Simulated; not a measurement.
# Collinear magnetic orders of BaMn2As2, part 2 of 2

Does BaMn2As2 prefer parallel or opposed moments?

Plane-wave spin-polarised DFT; first run at PBEsol; each input names its own settings.

So far, largest site moment (μB): step 2 (order 1, typed as ferro ++) 3.59; step 3 (antiferromagnetic, start moments [0.0, 3.5, -3.5, 0.0, 0.0] μB …) 3.67.

In doubt: couplings from runs with rigid moments are approximate, which bears on exchange couplings and what follows from them.

### 4. Run 3 (antiferro q=(0,1/2,0) +−+−)

Level of this step: PBEsol; plane-wave spin-polarised DFT, collinear, default PAW files, self-consistent single point.

Wavevectors q are in fractions of the reciprocal vectors of the first cell as typed.

This order needs a doubled cell of 10 atoms.

The input, input.yaml:

```yaml
crystal:
  lattice:
    - [-2.1318397545, 2.1318397545, 6.6904855244]
    - [4.263679509, -4.263679509, 13.3809710488]
    - [2.1318397545, 2.1318397545, -6.6904855244]
  atoms:
    - { symbol: Ba, position: [0.0, 0.0, 0.0] }
    - { symbol: Ba, position: [0.0, 0.5, 0.0] }
    - { symbol: Mn, position: [0.75, 0.125, 0.5], spin: 3.5 }
    - { symbol: Mn, position: [0.75, 0.625, 0.5], spin: -3.5 }
    - { symbol: Mn, position: [0.25, 0.375, 0.5], spin: 3.5 }
    - { symbol: Mn, position: [0.25, 0.875, 0.5], spin: -3.5 }
    - { symbol: As, position: [0.63807672, 0.31903836, 0.0] }
    - { symbol: As, position: [0.63807672, 0.81903836, 0.0] }
    - { symbol: As, position: [0.36192328, 0.18096164, 0.0] }
    - { symbol: As, position: [0.36192328, 0.68096164, 0.0] }
magnetization:
  spin_polarized: true
kpoints:
  mp_grid: { grid: [14, 7, 14] }
hamiltonian:
  xc: pbesol
scf:
  occupations: { method: fermi_dirac, width: 0.1 }
  lower_state_search: "off"
checkpoint:
  write: ground.run
  compress: false
  write_wavefunctions: false
  write_every: 100000
```

Run with:

```sh
dft run input.yaml --threads 4 --pin off --max-ram 8192MiB --backend cpu --events-out ev --progress --plain --runs-dir out
```

Numbers of over 12 decimals in the logs are rounded to 6 here.

Output:

```text
[...]
Crystal: 10 atoms, lattice volume = 243.252 Å³
Basis set: ecut = 420 eV, 4767 PW (Γ), FFT grids on a1+a3, a2+2a3, a3
Bands: 93, of which v1, the nominal top of the filled ones, is band 70 counted from 1 (69 counted from 0)
Symmetry: 4 space group operations
[...]
k-points: 372 of 1372
[...]
Starting moments: Σ|m| = 14 μB on 4 of 10 sites
[...]
Free energy (F): -46457.011998 eV
[...]
Internal energy: -46456.836183 eV  (E = F + TS)
E sigma→0 (E₀):  -46456.924090 eV
Entropy (-TS):   -0.175814 eV (-17.581 meV/atom)
Fermi energy:    10.164140 eV
[...]
[key lines of the parts left out:]
SCF converged after 15 iterations
Magnetization: 0.0000 μB (70.0000 up, 70.0000 down)
```

The job ended after 3.8 min (4 threads of Arm Neoverse V1, shared host; peak memory 6.7 GiB).

Site moment by atom:

| atom | site moment (μB) |
| --- | --- |
| Ba1 | 0.00 |
| Ba2 | 0.00 |
| Mn3 | 3.65 |
| Mn4 | -3.65 |
| Mn5 | 3.65 |
| Mn6 | -3.65 |
| As7 | -0.01 |
| As8 | 0.01 |
| As9 | -0.01 |
| As10 | 0.01 |

The run ends antiferromagnetic, with moments up to 3.65 μB, 73.7 meV an atom below the first run in free energy.

### 5. Run 4 (antiferro q=(0,0,1/2) +−+−)

A self-consistent run from these starting moments shows which magnetic state they lead to.

The cell is doubled to 10 atoms to hold this order.

This run holds the same structure in another cell (b 14.677 → 7.338 Å, c 7.338 → 14.677 Å).

input.yaml, the sections that differ from step 4:

```yaml
crystal:
  lattice:
    - [-2.1318397545, 2.1318397545, 6.6904855244]
    - [2.1318397545, -2.1318397545, 6.6904855244]
    - [4.263679509, 4.263679509, -13.3809710488]
  atoms:
    - { symbol: Ba, position: [0.0, 0.0, 0.0] }
    - { symbol: Ba, position: [0.0, 0.0, 0.5] }
    - { symbol: Mn, position: [0.75, 0.25, 0.25], spin: 3.5 }
    - { symbol: Mn, position: [0.75, 0.25, 0.75], spin: -3.5 }
    - { symbol: Mn, position: [0.25, 0.75, 0.25], spin: 3.5 }
    - { symbol: Mn, position: [0.25, 0.75, 0.75], spin: -3.5 }
    - { symbol: As, position: [0.63807672, 0.63807672, 0.0] }
    - { symbol: As, position: [0.63807672, 0.63807672, 0.5] }
    - { symbol: As, position: [0.36192328, 0.36192328, 0.0] }
    - { symbol: As, position: [0.36192328, 0.36192328, 0.5] }
kpoints:
  mp_grid: { grid: [14, 14, 7] }
# magnetization, hamiltonian, scf, checkpoint: as in step 4
```

Output:

```text
[...]
Crystal: 10 atoms, lattice volume = 243.252 Å³
Basis set: ecut = 420 eV, 4769 PW (Γ)
Bands: 93, of which v1, the nominal top of the filled ones, is band 70 counted from 1 (69 counted from 0)
Symmetry: 8 space group operations
[...]
k-points: 228 of 1372
[...]
Starting moments: Σ|m| = 14 μB on 4 of 10 sites
[...]
Free energy (F): -46457.164449 eV
[...]
Internal energy: -46457.082447 eV  (E = F + TS)
E sigma→0 (E₀):  -46457.123448 eV
Entropy (-TS):   -0.082002 eV (-8.200 meV/atom)
Fermi energy:    10.134826 eV
[...]
[key lines of the parts left out:]
SCF converged after 13 iterations
Magnetization: 0.0000 μB (70.0000 up, 70.0000 down)
```

Wall time 2.3 min (4 threads); peak memory 5 GiB; 8.6 min of CPU time.

The run ends antiferromagnetic, with moments up to 3.67 μB, 89.0 meV an atom below the first run in free energy.

### 6. Energies of the orders

Lowest of the starts tried; no proof of the ground state. Ranking, by row:

```
               typed order        final state  order kept  energy over the lowest (meV an atom)  energy (meV a magnetic atom)  largest moment (μB)  net moment (μB a cell)  atoms
              antiferro +-  antiferromagnetic         yes                                     0                             0                3.671                       0      5
antiferro q=(0,0,1/2) +-+-  antiferromagnetic         yes                                 50.08                         125.2                3.672                       0     10
antiferro q=(0,1/2,0) +-+-  antiferromagnetic         yes                                 65.32                         163.3                3.649                       0     10
                  ferro ++      ferromagnetic         yes                                   139                         347.6                3.588                   7.748      5
```

### 7. Do the couplings give these energies?

Couplings from a run on the lowest state (rigid moments), for some of the shells:

| pair | distance (Å) | mean J (meV) | range within the shell (meV) |
| --- | --- | --- | --- |
| Mn–Mn | 3.01 | -46.9 | 0 |
| Mn–Mn | 4.26 | -14.7 | 0 |
| Mn–Mn | 6.03 | 1.10 | 0 |
| Mn–Mn | 6.69 | -3.96 | 0 |
| Mn–Mn | 6.74 | 0.847 | 0 |
| Mn–Mn | 7.34 | 0.0378 | 0 |
| Mn–Mn | 7.93 | -0.215 | 1.1 |
| Mn–Mn | 8.53 | 0.399 | 0 |

With E = −Σ J e·e over ordered pairs, summed pair by pair out to 11.25 Å, the orders cost (meV a magnetic atom):

```csv
typed order,self-consistent,from the couplings
antiferro +-,0.0,0.0
"antiferro q=(0,0,1/2) +-+-",125.2,75.3
"antiferro q=(0,1/2,0) +-+-",163.3,142.9
ferro ++,347.6,375.4
```

### 8. Outcome

* lowest state found: antiferromagnetic (typed antiferro +−)
* largest site moment in that state: 3.67 μB
* net moment a cell in that state: 0 μB
* next state: antiferromagnetic, 125 meV a magnetic atom higher

Of the runs that finished, the antiferromagnetic state from the start «antiferro +−» lies lowest, with moments up to 3.67 μB, 125 meV a magnetic atom below the next, another antiferromagnetic state. The moments on Mn change by no more than 3 % between the orders, so they keep their size. The couplings rank the orders as the self-consistent runs do; the largest miss is 49.9 meV, on an order at 125 meV.

**Limits.** Only free energies at a smearing of 0.1 eV are compared; with states at the Fermi level the differences shift at zero width. Only the starts of this study were tried, which is no proof of the ground state: further patterns and wavevectors are not in the ranking. Computed site moments are spin alone, inside a sphere; measured ones hold the orbital part as well. The cell is a computed entry of a database, at its computed volume; whether it is the phase that this substance takes at low temperature was not checked, so the results belong to this structure alone. The program's own search for lower states was off in the run that this rests on.

Calculation against experiment:

| quantity | measured | PBEsol |
| --- | --- | --- |
| moment (Mn) (μB) | 3.88 | 3.67 (-5.4 %) |

Measured values from arxiv:1110.4969 (2011).

How well it matches: The moment is off by -5.4 %. No cell relaxation is part of this session.

[Logs and program files are shortened in this print: banners, set-up blocks, solver, clock and traceback lines can be left out without a mark of their own.]

[Logs are printed without paths, hosts, clocks, repeated set-up lines and the standing remarks that a program may print on its own settings, such as how far it seeks lower states.]

[Hosts, paths, dates, database ids (printed as entryN), source tags and the programs' standing remarks are cut or masked in the printed files.]

[Where a cell is said to come from a database of computed structures, the database is the Materials Project.]
